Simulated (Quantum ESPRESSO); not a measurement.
# AlN (P6_3mc): converging a phonon run, part 3 of 9

Aim: how the phonons of AlN (P6_3mc) move with one setting, and at what cost.

Quantum ESPRESSO 7.5; DFT LDA, scalar-relativistic, plane waves, PseudoDojo norm-conserving pseudopotentials.

So far, highest mode moved by the LO-TO term (cm⁻¹): step 7 (modes along a direction of q (1 0 0)) 921. The relaxed cell has a = 3.082, c = 4.933 Å (conventional setting).

The database entry behind the starting cell differs from later determinations by our own check (inner coordinate u about 0.002 short), so it need not match the best structure at ambient conditions.

## (8) The LO-TO splitting (0 0 1)

dynmat.in reads:

```
&INPUT
  fildyn = 'g.dyn'
  asr    = 'crystal'
  fileig = 'dynmat.eig'
  q(1)   = 0.0
  q(2)   = 0.0
  q(3)   = 1.0
/
```

On the command line:

```bash
dynmat.x -in dynmat.in > dynmat.out
```

The program printed:

```text
[banners, grids, parts of the stress and lines that vanish by symmetry left out]
[banner, memory and clock lines left out]
Program DYNMAT v.7.5

     Reading Dynamical Matrix from file g.dyn
     ...Force constants read
     ...epsilon and Z* read
     Acoustic Sum Rule: || Z*(ASR) - Z*(orig)|| =    3.968585E-04
     Acoustic Sum Rule: ||dyn(ASR) - dyn(orig)||=    5.515635E-06

     Polarizability (A^3 units)
     multiply by 0.467305 for Clausius-Mossotti correction
        10.810895    0.000000    0.000000
         0.000000   10.810895    0.000000
         0.000000    0.000000   11.510710

     IR activities are in (D/A)^2/amu units

# mode   [cm-1]    [THz]      IR
    1     -0.00   -0.0000    0.0000
    2      0.00    0.0000    0.0000
[...]
11    735.89   22.0615    0.0000
   12    895.52   26.8471   35.6846

[end of the log left out, with the tail of the file of modes that dynmat.x writes under the same name]
```

It took 0.46 s on 1 thread of Arm Neoverse V1, shared host.

Read from the output:

- highest mode moved by the LO-TO term: 895.5 cm⁻¹

Zone-centre frequencies as printed; negative means imaginary. Modes:

```tsv
mode	frequency (cm⁻¹)
1	0
2	0
3	0
4	241.6
5	241.6
6	554.9
7	672.8
8	672.8
9	683.5
10	683.5
11	735.9
12	895.5
```

The field moves one mode, from 625 to 896 cm⁻¹; the others stay.

## (9) The LO-TO splitting (1 1 1)

dynmat.in reads:

```
&INPUT
  fildyn = 'g.dyn'
  asr    = 'crystal'
  fileig = 'dynmat.eig'
  q(1)   = 1.0
  q(2)   = 1.0
  q(3)   = 1.0
/
```

On the command line:

```bash
dynmat.x -in dynmat.in > dynmat.out
```

The program printed:

```text
[banners, grids, parts of the stress and lines that vanish by symmetry left out]
[banner, memory and clock lines left out]
Program DYNMAT v.7.5

     Reading Dynamical Matrix from file g.dyn
     ...Force constants read
     ...epsilon and Z* read
     Acoustic Sum Rule: || Z*(ASR) - Z*(orig)|| =    3.968585E-04
     Acoustic Sum Rule: ||dyn(ASR) - dyn(orig)||=    5.515635E-06

     Polarizability (A^3 units)
     multiply by 0.467305 for Clausius-Mossotti correction
        10.810895    0.000000    0.000000
         0.000000   10.810895    0.000000
         0.000000    0.000000   11.510710

     IR activities are in (D/A)^2/amu units

# mode   [cm-1]    [THz]      IR
    1     -0.00   -0.0000    0.0000
    2      0.00    0.0000    0.0000
[...]
11    735.89   22.0615    0.0000
   12    913.21   27.3775   32.6631

[end of the log left out, with the tail of the file of modes that dynmat.x writes under the same name]
```

Run time: 0.46 s. Hardware: 1 thread.

Read from the output:

| Property | Result |
| --- | --- |
| highest mode moved by the LO-TO term | 913.2 cm⁻¹ |

Zone-centre frequencies as printed; negative means imaginary. Modes:

```tsv
mode	frequency (cm⁻¹)
1	0
2	0
3	0
4	241.6
5	241.6
6	554.9
7	644.5
8	672.8
9	672.8
10	683.5
11	735.9
12	913.2
```

The field moves 2 modes; the highest of them now lies at 913 cm⁻¹, where the highest that moved away lay at 684.

## (10) Ground state, cutoff 29 Ry

Energy, stress and frequencies converge at unlike rates, so the cutoff is scanned on the frequencies themselves.

scf.in reads:

```
&CONTROL
  calculation = 'scf'
  prefix      = 'x'
  outdir      = './tmp'
  pseudo_dir  = './pseudo'
  tprnfor     = .true.
  tstress     = .true.
/
&SYSTEM
  ibrav       = 4
  celldm(1)   = 5.82419098
  celldm(3)   = 1.60067106
  nat         = 4
  ntyp        = 2
  ecutwfc     = 29.0
  occupations = 'fixed'
  nbnd        = 10
/
&ELECTRONS
  conv_thr         = 1.0d-12
  mixing_beta      = 0.7
  electron_maxstep = 100
/
ATOMIC_SPECIES
 Al     26.9815  Al.upf
 N      14.0070  N.upf
ATOMIC_POSITIONS crystal
 Al     0.333333333   0.666666667  -0.000975439
 Al     0.666666667   0.333333333   0.499024561
 N      0.333333333   0.666666667   0.380975439
 N      0.666666667   0.333333333   0.880975439
K_POINTS automatic
 9 9 6 0 0 0
```

On the command line:

```bash
OMP_NUM_THREADS=1 mpirun -n 8 pw.x -nk 8 -in scf.in > scf.out
```

The program printed:

```text
[banners, grids, parts of the stress and lines that vanish by symmetry left out]
[banner, memory and clock lines left out]
Program PWSCF v.7.5

[...]
kinetic-energy cutoff     =      29.0000  Ry
     charge density cutoff     =     116.0000  Ry
     scf convergence threshold =      1.0E-12
[...]
Exchange-correlation= SLA  PW   NOGX NOGC
                           (   1   4   0   0   0   0   0)
[...]
12 Sym. Ops. (no inversion) found ( 6 have fractional translation)
[...]
number of k points=    48
[...]
End of self-consistent calculation
[...]
highest occupied, lowest unoccupied level (ev):     7.3810   11.5552
!    total energy              =     -50.67853854 Ry
[...]
convergence has been achieved in  14 iterations
[...]
atom    1 type  1   force =     0.00000000    0.00000000   -0.00002108
     atom    2 type  1   force =     0.00000000    0.00000000   -0.00002108
     atom    3 type  2   force =     0.00000000    0.00000000    0.00002108
     atom    4 type  2   force =     0.00000000   -0.00000000    0.00002108
     Total force =     0.000042     Total SCF correction =     0.000000
[...]
total   stress  (Ry/bohr**3)                   (kbar)     P=     -688.42
[...]
XML data file, charge density, pseudopotentials, collected wavefunctions
```

It took 1.4 s on 8 MPI ranks.

## (11) Linear response at Γ, cutoff 29 Ry

It starts from a fresh copy of the ground state of step 10.

ph.in reads:

```
phonons
&INPUTPH
  prefix = 'x'
  outdir = './tmp'
  fildyn = 's.dyn'
  tr2_ph = 1.0d-18
  epsil  = .true.
/
0.000000000000 0.000000000000 0.000000000000
```

On the command line:

```bash
OMP_NUM_THREADS=1 mpirun -n 8 ph.x -nk 8 -in ph.in > ph.out
```

The program printed:

```text
[banners, grids, parts of the stress and lines that vanish by symmetry left out]
[banner, memory and clock lines left out]
Program PHONON v.7.5

[...]
Exchange-correlation= PW
                           (   1   4   0   0   0   0   0)
[...]
kinetic-energy cut-off    =      29.0000  Ry
     charge density cut-off    =     116.0000  Ry
     convergence threshold     =      1.0E-18
[...]
Exchange-correlation= PW
                           (   1   4   0   0   0   0   0)
[...]
q = (   0.0000000   0.0000000   0.0000000 )
     13 Sym.Ops. (with q -> -q+G )
     G cutoff =   99.6711  (   5755 G-vectors)     FFT grid: ( 20, 20, 32)
     number of k points=    48
[...]
Mode symmetry, C_6v (6mm)  point group:
[...]
Dielectric constant
[...]
End of electric fields calculation
          Dielectric constant in cartesian axis
          (       4.595910440       0.000000000       0.000000000 )
[...]
freq (    2) =      -0.685931 [THz] =     -22.880196 [cm-1]
     freq (    3) =       0.223021 [THz] =       7.439173 [cm-1]
     freq (    4) =       6.654448 [THz] =     221.968508 [cm-1]
     freq (    5) =       6.654448 [THz] =     221.968508 [cm-1]
     freq (    6) =      16.806741 [THz] =     560.612530 [cm-1]
     freq (    7) =      19.659615 [THz] =     655.774156 [cm-1]
     freq (    8) =      20.910851 [THz] =     697.510893 [cm-1]
     freq (    9) =      20.910851 [THz] =     697.510893 [cm-1]
     freq (   10) =      20.917860 [THz] =     697.744688 [cm-1]
     freq (   11) =      21.355526 [THz] =     712.343657 [cm-1]
     freq (   12) =      21.355526 [THz] =     712.343657 [cm-1]
[...]
Mode symmetry, C_6v (6mm)  point group:
     freq (   1-   2) =        -22.9  [cm-1]   --> E_1             I+R
     freq (   3-   3) =          7.4  [cm-1]   --> A_1             I+R
     freq (   4-   5) =        222.0  [cm-1]   --> E_2             R
     freq (   6-   6) =        560.6  [cm-1]   --> B_1
     freq (   7-   7) =        655.8  [cm-1]   --> A_1             I+R
     freq (   8-   9) =        697.5  [cm-1]   --> E_2             R
     freq (  10-  10) =        697.7  [cm-1]   --> B_1
     freq (  11-  12) =        712.3  [cm-1]   --> E_1             I+R
```

It took 13 s on 8 MPI ranks; 1.8 min of CPU time.

## (12) Ground state, cutoff 42 Ry

Changes to scf.in since step 10:

```diff
@@ -14,3 +14,3 @@
   ntyp        = 2
-  ecutwfc     = 29.0
+  ecutwfc     = 42.0
   occupations = 'fixed'
```

On the command line:

```bash
OMP_NUM_THREADS=1 mpirun -n 8 pw.x -nk 8 -in scf.in > scf.out
```

The program printed:

```text
[banners, grids, parts of the stress and lines that vanish by symmetry left out]
[banner, memory and clock lines left out]
Program PWSCF v.7.5

[...]
kinetic-energy cutoff     =      42.0000  Ry
     charge density cutoff     =     168.0000  Ry
     scf convergence threshold =      1.0E-12
[...]
Exchange-correlation= SLA  PW   NOGX NOGC
                           (   1   4   0   0   0   0   0)
[...]
12 Sym. Ops. (no inversion) found ( 6 have fractional translation)
[...]
number of k points=    48
[...]
End of self-consistent calculation
[...]
highest occupied, lowest unoccupied level (ev):     7.2080   11.6024
!    total energy              =     -51.21739809 Ry
[...]
convergence has been achieved in  17 iterations
[...]
atom    1 type  1   force =     0.00000000    0.00000000   -0.00002762
     atom    2 type  1   force =    -0.00000000   -0.00000000   -0.00002762
     atom    3 type  2   force =     0.00000000    0.00000000    0.00002762
     atom    4 type  2   force =     0.00000000    0.00000000    0.00002762
     Total force =     0.000055     Total SCF correction =     0.000000
[...]
total   stress  (Ry/bohr**3)                   (kbar)     P=     -293.97
[...]
XML data file, charge density, pseudopotentials, collected wavefunctions
```

The job ended after 3 s (8 MPI ranks).

## (13) Linear response at Γ, cutoff 42 Ry

It starts from a fresh copy of the ground state of step 12.

ph.in is that of step 11.

On the command line:

```bash
OMP_NUM_THREADS=1 mpirun -n 8 ph.x -nk 8 -in ph.in > ph.out
```

The program printed:

```text
[banners, grids, parts of the stress and lines that vanish by symmetry left out]
[banner, memory and clock lines left out]
Program PHONON v.7.5

[...]
Exchange-correlation= PW
                           (   1   4   0   0   0   0   0)
[...]
kinetic-energy cut-off    =      42.0000  Ry
     charge density cut-off    =     168.0000  Ry
     convergence threshold     =      1.0E-18
[...]
Exchange-correlation= PW
                           (   1   4   0   0   0   0   0)
[...]
q = (   0.0000000   0.0000000   0.0000000 )
     13 Sym.Ops. (with q -> -q+G )
     G cutoff =  144.3513  (  10011 G-vectors)     FFT grid: ( 25, 25, 40)
     number of k points=    48
[...]
Mode symmetry, C_6v (6mm)  point group:
[...]
Dielectric constant
[...]
End of electric fields calculation
          Dielectric constant in cartesian axis
          (       4.404975086      -0.000000000       0.000000000 )
[...]
freq (    2) =       0.091100 [THz] =       3.038761 [cm-1]
     freq (    3) =       0.091100 [THz] =       3.038761 [cm-1]
     freq (    4) =       7.088091 [THz] =     236.433263 [cm-1]
     freq (    5) =       7.088091 [THz] =     236.433263 [cm-1]
     freq (    6) =      16.703408 [THz] =     557.165714 [cm-1]
     freq (    7) =      18.978303 [THz] =     633.048050 [cm-1]
     freq (    8) =      20.336027 [THz] =     678.336861 [cm-1]
     freq (    9) =      20.336027 [THz] =     678.336861 [cm-1]
     freq (   10) =      20.729351 [THz] =     691.456732 [cm-1]
     freq (   11) =      20.729351 [THz] =     691.456732 [cm-1]
     freq (   12) =      21.644138 [THz] =     721.970725 [cm-1]
[...]
Mode symmetry, C_6v (6mm)  point group:
     freq (   1-   1) =          2.7  [cm-1]   --> A_1             I+R
     freq (   2-   3) =          3.0  [cm-1]   --> E_1             I+R
     freq (   4-   5) =        236.4  [cm-1]   --> E_2             R
     freq (   6-   6) =        557.2  [cm-1]   --> B_1
     freq (   7-   7) =        633.0  [cm-1]   --> A_1             I+R
     freq (   8-   9) =        678.3  [cm-1]   --> E_2             R
     freq (  10-  11) =        691.5  [cm-1]   --> E_1             I+R
     freq (  12-  12) =        722.0  [cm-1]   --> B_1
```

Elapsed: 36 s, on 8 MPI ranks.

## (14) Self-consistent run for the response, cutoff 55 Ry

Changes to scf.in since step 12:

```diff
@@ -14,3 +14,3 @@
   ntyp        = 2
-  ecutwfc     = 42.0
+  ecutwfc     = 55.0
   occupations = 'fixed'
```

On the command line:

```bash
OMP_NUM_THREADS=1 mpirun -n 8 pw.x -nk 8 -in scf.in > scf.out
```

The program printed:

```text
[banners, grids, parts of the stress and lines that vanish by symmetry left out]
[banner, memory and clock lines left out]
Program PWSCF v.7.5

[...]
kinetic-energy cutoff     =      55.0000  Ry
     charge density cutoff     =     220.0000  Ry
     scf convergence threshold =      1.0E-12
[...]
Exchange-correlation= SLA  PW   NOGX NOGC
                           (   1   4   0   0   0   0   0)
[...]
12 Sym. Ops. (no inversion) found ( 6 have fractional translation)
[...]
number of k points=    48
[...]
End of self-consistent calculation
[...]
highest occupied, lowest unoccupied level (ev):     7.1442   11.6230
!    total energy              =     -51.35122098 Ry
[...]
convergence has been achieved in  16 iterations
[...]
atom    1 type  1   force =     0.00000000   -0.00000000   -0.00002621
     atom    2 type  1   force =     0.00000000   -0.00000000   -0.00002621
     atom    3 type  2   force =    -0.00000000   -0.00000000    0.00002621
     atom    4 type  2   force =     0.00000000    0.00000000    0.00002621
     Total force =     0.000052     Total SCF correction =     0.000000
[...]
total   stress  (Ry/bohr**3)                   (kbar)     P=      -76.94
[...]
XML data file, charge density, pseudopotentials, collected wavefunctions
```

It took 4.5 s on 8 MPI ranks; 35 s of CPU time.

## (15) Zone-centre response, cutoff 55 Ry

It starts from a fresh copy of the ground state of step 14.

ph.in is that of step 13.

On the command line:

```bash
OMP_NUM_THREADS=1 mpirun -n 8 ph.x -nk 8 -in ph.in > ph.out
```

The program printed:

```text
[banners, grids, parts of the stress and lines that vanish by symmetry left out]
[banner, memory and clock lines left out]
Program PHONON v.7.5

[...]
Exchange-correlation= PW
                           (   1   4   0   0   0   0   0)
[...]
kinetic-energy cut-off    =      55.0000  Ry
     charge density cut-off    =     220.0000  Ry
     convergence threshold     =      1.0E-18
[...]
Exchange-correlation= PW
                           (   1   4   0   0   0   0   0)
[...]
q = (   0.0000000   0.0000000   0.0000000 )
     13 Sym.Ops. (with q -> -q+G )
     G cutoff =  189.0315  (  15099 G-vectors)     FFT grid: ( 27, 27, 48)
     number of k points=    48
[...]
Mode symmetry, C_6v (6mm)  point group:
[...]
Dielectric constant
[...]
End of electric fields calculation
          Dielectric constant in cartesian axis
          (       4.355264204       0.000000000       0.000000000 )
[...]
freq (    2) =      -0.047110 [THz] =      -1.571407 [cm-1]
     freq (    3) =       0.039252 [THz] =       1.309308 [cm-1]
     freq (    4) =       7.262037 [THz] =     242.235471 [cm-1]
     freq (    5) =       7.262037 [THz] =     242.235471 [cm-1]
     freq (    6) =      16.622822 [THz] =     554.477657 [cm-1]
     freq (    7) =      18.729372 [THz] =     624.744598 [cm-1]
     freq (    8) =      20.177093 [THz] =     673.035393 [cm-1]
     freq (    9) =      20.177093 [THz] =     673.035393 [cm-1]
     freq (   10) =      20.478842 [THz] =     683.100625 [cm-1]
     freq (   11) =      20.478842 [THz] =     683.100625 [cm-1]
     freq (   12) =      22.157730 [THz] =     739.102309 [cm-1]
[...]
Mode symmetry, C_6v (6mm)  point group:
     freq (   1-   2) =         -1.6  [cm-1]   --> E_1             I+R
     freq (   3-   3) =          1.3  [cm-1]   --> A_1             I+R
     freq (   4-   5) =        242.2  [cm-1]   --> E_2             R
     freq (   6-   6) =        554.5  [cm-1]   --> B_1
     freq (   7-   7) =        624.7  [cm-1]   --> A_1             I+R
     freq (   8-   9) =        673.0  [cm-1]   --> E_2             R
     freq (  10-  11) =        683.1  [cm-1]   --> E_1             I+R
     freq (  12-  12) =        739.1  [cm-1]   --> B_1
```

Wall time 70 s (8 MPI ranks).

## (16) Self-consistent run for the response, cutoff 67 Ry

Changes to scf.in since step 14:

```diff
@@ -14,3 +14,3 @@
   ntyp        = 2
-  ecutwfc     = 55.0
+  ecutwfc     = 67.0
   occupations = 'fixed'
```

On the command line:

```bash
OMP_NUM_THREADS=1 mpirun -n 8 pw.x -nk 8 -in scf.in > scf.out
```

The program printed:

```text
[banners, grids, parts of the stress and lines that vanish by symmetry left out]
[banner, memory and clock lines left out]
Program PWSCF v.7.5

[...]
kinetic-energy cutoff     =      67.0000  Ry
     charge density cutoff     =     268.0000  Ry
     scf convergence threshold =      1.0E-12
[...]
Exchange-correlation= SLA  PW   NOGX NOGC
                           (   1   4   0   0   0   0   0)
[...]
12 Sym. Ops. (no inversion) found ( 6 have fractional translation)
[...]
number of k points=    48
[...]
End of self-consistent calculation
[...]
highest occupied, lowest unoccupied level (ev):     7.1366   11.6291
!    total energy              =     -51.37264876 Ry
[...]
convergence has been achieved in  17 iterations
[...]
atom    1 type  1   force =     0.00000000    0.00000000   -0.00001750
     atom    2 type  1   force =     0.00000000    0.00000000   -0.00001750
     atom    3 type  2   force =     0.00000000   -0.00000000    0.00001750
     atom    4 type  2   force =     0.00000000    0.00000000    0.00001750
     Total force =     0.000035     Total SCF correction =     0.000000
[...]
total   stress  (Ry/bohr**3)                   (kbar)     P=      -12.49
[...]
XML data file, charge density, pseudopotentials, collected wavefunctions
```

Run time: 5.4 s. Hardware: 8 MPI ranks; 42 s of CPU time.

## (17) Linear response at Γ, cutoff 67 Ry

It starts from a fresh copy of the ground state of step 16.

ph.in is that of step 15.

On the command line:

```bash
OMP_NUM_THREADS=1 mpirun -n 8 ph.x -nk 8 -in ph.in > ph.out
```

The program printed:

```text
[banners, grids, parts of the stress and lines that vanish by symmetry left out]
[banner, memory and clock lines left out]
Program PHONON v.7.5

[...]
Exchange-correlation= PW
                           (   1   4   0   0   0   0   0)
[...]
kinetic-energy cut-off    =      67.0000  Ry
     charge density cut-off    =     268.0000  Ry
     convergence threshold     =      1.0E-18
[...]
Exchange-correlation= PW
                           (   1   4   0   0   0   0   0)
[...]
q = (   0.0000000   0.0000000   0.0000000 )
     13 Sym.Ops. (with q -> -q+G )
     G cutoff =  230.2747  (  20305 G-vectors)     FFT grid: ( 32, 32, 50)
     number of k points=    48
[...]
Mode symmetry, C_6v (6mm)  point group:
[...]
Dielectric constant
[...]
End of electric fields calculation
          Dielectric constant in cartesian axis
          (       4.348141254      -0.000000000       0.000000000 )
[...]
freq (    2) =      -0.026029 [THz] =      -0.868242 [cm-1]
     freq (    3) =      -0.026029 [THz] =      -0.868242 [cm-1]
     freq (    4) =       7.245614 [THz] =     241.687680 [cm-1]
     freq (    5) =       7.245614 [THz] =     241.687680 [cm-1]
     freq (    6) =      16.622161 [THz] =     554.455594 [cm-1]
     freq (    7) =      18.724140 [THz] =     624.570088 [cm-1]
     freq (    8) =      20.152067 [THz] =     672.200613 [cm-1]
     freq (    9) =      20.152067 [THz] =     672.200613 [cm-1]
     freq (   10) =      20.470345 [THz] =     682.817223 [cm-1]
     freq (   11) =      20.470345 [THz] =     682.817223 [cm-1]
     freq (   12) =      22.075241 [THz] =     736.350772 [cm-1]
[...]
Mode symmetry, C_6v (6mm)  point group:
     freq (   1-   1) =         -1.4  [cm-1]   --> A_1             I+R
     freq (   2-   3) =         -0.9  [cm-1]   --> E_1             I+R
     freq (   4-   5) =        241.7  [cm-1]   --> E_2             R
     freq (   6-   6) =        554.5  [cm-1]   --> B_1
     freq (   7-   7) =        624.6  [cm-1]   --> A_1             I+R
     freq (   8-   9) =        672.2  [cm-1]   --> E_2             R
     freq (  10-  11) =        682.8  [cm-1]   --> E_1             I+R
     freq (  12-  12) =        736.4  [cm-1]   --> B_1
```

The job ended after 74 s (8 MPI ranks; 9.8 min of CPU time).

The highest optical mode without the LO-TO term lies at 736.4 cm⁻¹, -2.8 from the run before, and the lowest at 241.7 cm⁻¹.

(Part 3 of 9 ends here.)

[Host names and launcher messages were left out of these logs when they were recorded.]

[Logs are printed without paths, hosts, clocks, repeated set-up lines and the standing remarks that a program may print on its own settings, such as how far it seeks lower states.]

[Hosts, paths, dates, database ids (printed as entryN), source tags and the programs' standing remarks are cut or masked in the printed files.]
